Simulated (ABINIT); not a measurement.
# A GW chain in ABINIT: GeAs (P-1), part 2 of 2

How does a plane-wave GW calculation on GeAs (P-1) run from the first input to the gap?

ABINIT 10.8.3; LDA and many-body steps on it, plane waves. Known limits of the many-body steps: not at the basis limit; no spin-orbit coupling; coarse k mesh.

So far. Step 2 (Ground state): The gap is direct, at (0.000, 0.500, 0.500). Step 3 (Empty states on the mesh, 4×1×1 mesh, 323 bands): On this mesh the gap is 1.795 eV. The earlier step found 0.454 eV, so this mesh misses an edge.

### 4. Screening, 4×1×1 mesh, 295 bands, screening to 89.8 eV

The RPA dielectric matrix is built and inverted for each q.

This step: RPA screening on LDA, plane waves, norm-conserving pseudopotentials.

Contents of run.abi:

```
acell 3*1.0 Angstrom
rprim 
  3.787645495100 0.000000000000 -0.000000000000
  1.887995809900 8.255330225300 -0.000000000000
  0.004395107100 2.585359064700 9.476720367000
ntypat 2
znucl 32 33
natom 12
typat 1 1 1 1 1 1 2 2 2 2 2 2
xred 
  0.260120580000 0.479682530000 0.209101050000
  0.739879420000 0.520317470000 0.790898950000
  0.368224670000 0.261565110000 0.080830180000
  0.631775330000 0.738434890000 0.919169820000
  0.931813580000 0.135015620000 0.409409910000
  0.068186420000 0.864984380000 0.590590090000
  0.662321930000 0.675741020000 0.177518430000
  0.337678070000 0.324258980000 0.822481570000
  0.960767890000 0.074929880000 0.174375210000
  0.039232110000 0.925070120000 0.825624790000
  0.346341840000 0.306570800000 0.453004340000
  0.653658160000 0.693429200000 0.546995660000
pp_dirpath "pseudos"
pseudos "Ge.upf, As.upf"
ecut 56
ngkpt 4 1 1
nshiftk 1
shiftk 0 0 0
kptopt 1
chksymbreak 0
istwfk *1
occopt 1
irdwfk 1
optdriver 3
nband 295
ecuteps 3.3
inclvkb 2
awtr 1
symchi 1
indata_prefix "in"
outdata_prefix "out"
tmpdata_prefix "tmp"
```

Started as:

```bash
> OMP_NUM_THREADS=1 mpirun -n 4 abinit run.abi > log
```

Numbers of over 12 decimals in the logs are rounded to 6 here.

The log of the run:

```text
.Version 10.8.3 of ABINIT. v10.8.2 released Aug 2026.

 Symmetries : space group P-1 (#  2); Bravais aP (primitive triclinic)
[... echo of the input left out ...]
== DATASET  1 ==================================================================
-   mpi_nproc: 4, omp_nthreads: 1 (-1 if OMP is not activated)

--- !DatasetInfo
iteration_state: {dtset: 1, }
dimensions: {natom: 12, nkpt: 3, mband: 295, nsppol: 1, nspinor: 1, nspden: 1, mpw: 40054, }
cutoff_energies: {ecut:  56.0, pawecutdg:  -1.0, }
electrons: {nelect:   2.70000000E+02, charge:   0.00000000E+00, occopt:   1.00000000E+00, tsmear:   1.00000000E-02, }

 SCREENING: Calculation of the susceptibility and dielectric matrices

 Based on a program developped by R.W. Godby, V. Olevano, G. Onida, and L. Reining.
 Incorporated in ABINIT by V. Olevano, G.-M. Rignanese, and M. Torrent.
.Using double precision arithmetic ; gwpc =  8

[... cell and pseudopotentials left out ...]
--------------------------------------------------------------------------------

 ==== K-mesh for the wavefunctions ====
 Number of points in the irreducible wedge :     3
[... list of points left out ...]
 Together with  2 symmetry operations and time-reversal symmetry
 yields     4 points in the full Brillouin Zone.

 ==== Q-mesh for the screening function ====
 Number of points in the irreducible wedge :     3
[... list of points left out ...]
 Together with  2 symmetry operations and time-reversal symmetry
 yields     4 points in the full Brillouin Zone.

 setmesh: FFT mesh size selected  =    30x   72x   80
          total number of points  =       172800

 vcoul_init : cutoff-mode = AUXILIARY_FUNCTION
 q-points for optical limit:   1
     1)      0.000010    0.000020    0.000030

- screening: taking advantage of time-reversal symmetry
- Maximum band index for partially occupied states nbvw = 135
- Remaining bands to be divided among processors   nbcw = 160
- Number of bands treated by each node ~40

 Number of electrons calculated from density =  270.0000; Expected =  270.0000
 average of density, n =  0.135022
 r_s =    1.2092
 omega_plasma =   35.4453 [eV]

 calculating chi0 at frequencies [eV] :
  1    0.000000E+00    0.000000E+00
  2    0.000000E+00    3.544527E+01

--------------------------------------------------------------------------------
  q-point number  1        q = ( 0.000000, 0.000000, 0.000000) [r.l.u.]
--------------------------------------------------------------------------------
[... chi0 elements left out ...]
 For q-point:  0.000010 0.000020 0.000030
  dielectric constant =  10.4759
  dielectric constant without local fields =  12.9472

  Average fulfillment of the sum rule on Im[epsilon] for q-point    1 :     21.36  [%]
[... wings left out ...]
  q-point number  2        q = ( 0.250000, 0.000000, 0.000000) [r.l.u.]
--------------------------------------------------------------------------------
[... chi0 elements left out ...]
  Average fulfillment of the sum rule on Im[epsilon] for q-point    2 :     21.98  [%]

 [... 1 further q-points ...]
```

It took 17 min on 4 MPI ranks of AMD EPYC 7R43, shared host; peak memory 9.3 GiB; 66 min of CPU time.

This step gave:

- ε∞ with local fields, on this mesh, along the program's q direction: 10.48
- the same without local fields: 12.95
- plasma frequency: 35.45 eV
- plane waves in the screening matrix: 573

Local fields lower ε∞ by 19 %. On a Γ-centred mesh this coarse the value itself is usually too large, while a short band sum pulls it down.

### 5. Self-energy, 4×1×1 mesh, 295 bands, screening to 89.8 eV

The self-energy is evaluated for the states that the input lists, and the levels follow from it, in one-shot runs by the linearised quasiparticle equation.

This step: G0W0 on LDA, plane waves, norm-conserving pseudopotentials.

Edit run.abi of step 4 so:

```diff
@@ -33,8 +33,17 @@
 irdwfk 1
-optdriver 3
+optdriver 4
 nband 295
+gwcalctyp 0
+ecutsigx 56
+symsigma 1
+nkptgw 2
+kptgw 
+  0.2500000000 0.0000000000 0.0000000000
+  0.0000000000 0.0000000000 0.0000000000
+bdgw 
+  134 137
+  134 137
 ecuteps 3.3
-inclvkb 2
-awtr 1
-symchi 1
+irdscr 1
+ppmodel 1
 indata_prefix "in"
```

The log of the run:

```text
.Version 10.8.3 of ABINIT. v10.8.2 released Aug 2026.

 Symmetries : space group P-1 (#  2); Bravais aP (primitive triclinic)
[... echo of the input left out ...]
== DATASET  1 ==================================================================
-   mpi_nproc: 4, omp_nthreads: 1 (-1 if OMP is not activated)

--- !DatasetInfo
iteration_state: {dtset: 1, }
dimensions: {natom: 12, nkpt: 3, mband: 295, nsppol: 1, nspinor: 1, nspden: 1, mpw: 40054, }
cutoff_energies: {ecut:  56.0, pawecutdg:  -1.0, }
electrons: {nelect:   2.70000000E+02, charge:   0.00000000E+00, occopt:   1.00000000E+00, tsmear:   1.00000000E-02, }

 SIGMA: Calculation of the GW corrections

 Based on a program developped by R.W. Godby, V. Olevano, G. Onida, and L. Reining.
 Incorporated in ABINIT by V. Olevano, G.-M. Rignanese, and M. Torrent.
.Using double precision arithmetic ; gwpc =  8

[... cell and pseudopotentials left out ...]
--------------------------------------------------------------------------------

 ==== K-mesh for the wavefunctions ====
 Number of points in the irreducible wedge :     3
[... list of points left out ...]
 Together with  2 symmetry operations and time-reversal symmetry
 yields     4 points in the full Brillouin Zone.

 ==== Q-mesh for screening function ====
 Number of points in the irreducible wedge :     3
[... list of points left out ...]
 Together with  2 symmetry operations and time-reversal symmetry
 yields     4 points in the full Brillouin Zone.

 vcoul_init : cutoff-mode = AUXILIARY_FUNCTION
 q-points for optical limit:   1
     1)      0.000010    0.000020    0.000030
 setmesh: FFT mesh size selected  =    50x  108x  125
          total number of points  =       675000

 Number of electrons calculated from density =  270.0000; Expected =  270.0000
 average of density, n =  0.135022
 r_s =    1.2092
 omega_plasma =   35.4453 [eV]

 === KS Band Gaps ===
  >>>> For spin  1
   Minimum direct gap =   1.8136 [eV], located at k-point      :   0.0000  0.0000  0.0000
   Fundamental gap    =   1.7954 [eV], Top of valence bands at :   0.2500  0.0000  0.0000
                                       Bottom of conduction at :   0.0000  0.0000  0.0000
 SIGMA fundamental parameters:
 PLASMON POLE MODEL  1
 number of plane-waves for SigmaX                39945
 number of plane-waves for SigmaC and W            573
 number of plane-waves for wavefunctions         39945
 number of bands                                   295
 number of independent spin polarizations            1
 number of spinorial components                      1
 number of k-points in IBZ                           3
 number of q-points in IBZ                           3
 number of symmetry operations                       2
 number of k-points in BZ                            4
 number of q-points in BZ                            4
 number of frequencies for dSigma/dE                 9
 frequency step for dSigma/dE [eV]                0.25
 number of omega for Sigma on real axis              0
 max omega for Sigma on real axis  [eV]           0.00
 zcut for avoiding poles [eV]                     0.10

 EPSILON^-1 parameters (SCR file):
 dimension of the eps^-1 matrix on file            573
 dimension of the eps^-1 matrix used               573
 number of plane-waves for wavefunctions         39945
 number of bands                                   295
 number of q-points in IBZ                           3
 number of frequencies                               2
 number of real frequencies                          1
 number of imag frequencies                          1

 matrix elements of self-energy operator (all in [eV])

 Perturbative Calculation

--- !SelfEnergy_ee
iteration_state: {dtset: 1, }
kpoint     : [   0.250,    0.000,    0.000, ]
spin       : 1
KS_gap     :    2.409
QP_gap     :    3.098
Delta_QP_KS:    0.689
data: !SigmaeeData |
     Band     E0 <VxcDFT>   SigX SigC(E0)      Z dSigC/dE  Sig(E)    E-E0       E
      134   3.596 -13.207 -14.821   1.910   0.780  -0.282 -12.976   0.231   3.827
      135   4.057 -13.389 -14.746   1.706   0.784  -0.276 -13.115   0.274   4.331
      136   6.466 -12.776  -8.343  -3.217   0.792  -0.262 -11.813   0.963   7.429
      137   6.690 -12.425  -8.109  -3.173   0.793  -0.262 -11.520   0.906   7.596

--- !SelfEnergy_ee
iteration_state: {dtset: 1, }
kpoint     : [   0.000,    0.000,    0.000, ]
spin       : 1
KS_gap     :    1.814
QP_gap     :    2.328
Delta_QP_KS:    0.514
data: !SigmaeeData |
     Band     E0 <VxcDFT>   SigX SigC(E0)      Z dSigC/dE  Sig(E)    E-E0       E
      134   3.892 -13.971 -15.315   1.759   0.786  -0.273 -13.645   0.326   4.218
      135   4.039 -13.995 -15.312   1.742   0.787  -0.271 -13.660   0.334   4.373
      136   5.852 -12.120  -7.993  -3.061   0.796  -0.256 -11.272   0.849   6.701
      137   6.260 -12.373  -8.008  -3.250   0.796  -0.257 -11.486   0.887   7.147

== END DATASET(S) ==============================================================
================================================================================

 -outvars: echo values of variables after computation  --------
           etotal      0.0000000000E+00
            nband         295
             nkpt           3
          spgroup           2
 [... the other variables as echoed above ...]

 Calculation completed.
```

The job ended after 59 s (4 MPI ranks; peak memory 6.1 GiB; 3.8 min of CPU time).

Numbers from this step:

| Property | Result |
| --- | --- |
| G0W0 gap on the points computed | 2.328 eV |
| starting gap on the mesh | 1.795 eV |
| k of the valence top | 0, 0, 0 |
| k of the conduction bottom | 0, 0, 0 |
| Z at the valence top | 0.787 |
| Z at the conduction bottom | 0.796 |
| least direct G0W0 gap on the computed points | 2.328 eV |

The gap on the mesh goes from 1.80 eV to 2.33 eV, a correction of +0.53 eV. The start differs from the 0.45 eV found before because the two sample other k points.

Limits: finite bands, cutoff and mesh; no spin-orbit coupling; coarse k mesh. v1 is the top filled band, c1 the lowest empty one. The levels before and after the correction (eV, zero at the valence-band top of each column):

```tsv
	conduction bottom	valence top
Kohn-Sham	1.80	0.00
G0W0	2.33	0.00
```

```tsv
	level	energy (eV)
Kohn-Sham	Γ v2	-0.165
Kohn-Sham	Γ v1	-0.018
Kohn-Sham	Γ c1	1.795
Kohn-Sham	Γ c2	2.203
G0W0	Γ v2	-0.155
G0W0	Γ v1	0.000
G0W0	Γ c1	2.328
G0W0	Γ c2	2.774
```

### 6. Where the time went

Times are wall times on the hardware named with each run, good to a factor of about two.

```tsv
step	time	share	memory (GiB)
ground state	23 min	43 %	1.8
empty states on the mesh	13 min	25 %	1.2
screening	17 min	31 %	9.3
self-energy	59 s	2 %	6.1
```

### 7. Summary of results

```json
{
  "LDA gap": "0.45 eV, direct",
  "G0W0 gap on the mesh": "2.33 eV",
  "G0W0 gap over the zone (rigid shift)": "0.99 eV",
  "GW settings": "4×1×1 mesh, 295 bands, screening to 89.8 eV, Godby-Needs plasmon pole",
  "known limits": "not at the basis limit; no spin-orbit coupling; coarse k mesh"
}
```

In words: G0W0 moves the gap on the mesh from 1.80 eV to 2.33 eV (+0.53 eV), with Z of 0.79 and 0.80 at the edges. The mesh misses the band edges by 1.34 eV in all; a rigid shift gives 0.99 eV for the zone. Local fields lower the RPA ε∞ on this mesh from 12.95 to 10.48; a Γ-centred mesh this coarse tends to raise both, most where the direct gap is narrow, while a short band sum lowers them. Only 2 of the mesh's irreducible points were corrected, so a valley elsewhere could overtake. Bands and cutoff are finite, so the gap is not at the basis limit. The miss can reach some tenths of an eV and take either sign; the mesh is an error of its own. In the G0W0 run levels were corrected at 2 k points alone, so a gap called «on the mesh» is the least over those, and an edge elsewhere would be missed. A denser mesh or path gives a starting gap of 0.45 eV: the GW mesh misses a band edge, so its gaps are not the fundamental one. The 4×1×1 mesh is coarse for this cell, which bears on the long-range parts of exchange and screening. The many-body steps are scalar-relativistic: spin-orbit coupling is not in them.

[Paths, hosts, dates, memory and timing lines, banners, echoed tables and standing remarks are left out of the program output.]

[Logs are printed without paths, hosts, clocks, repeated set-up lines and the standing remarks that a program may print on its own settings, such as how far it seeks lower states.]

[Runs of the session that timed out or met a known fault of the program may be left out.]

[Hosts, paths, dates, database ids (printed as entryN), source tags and the programs' standing remarks are cut or masked in the printed files.]

[G0W0 gaps are taken among the corrected bands and points alone; a level outside them can change the order at an edge.]

[Where the unnamed code stands beside ABINIT at settings called matched, ABINIT's density can come from a denser mesh and the files from another edition; pairs whose starting gaps differed by over 0.03 eV were left out, so agreement reads better than it is.]
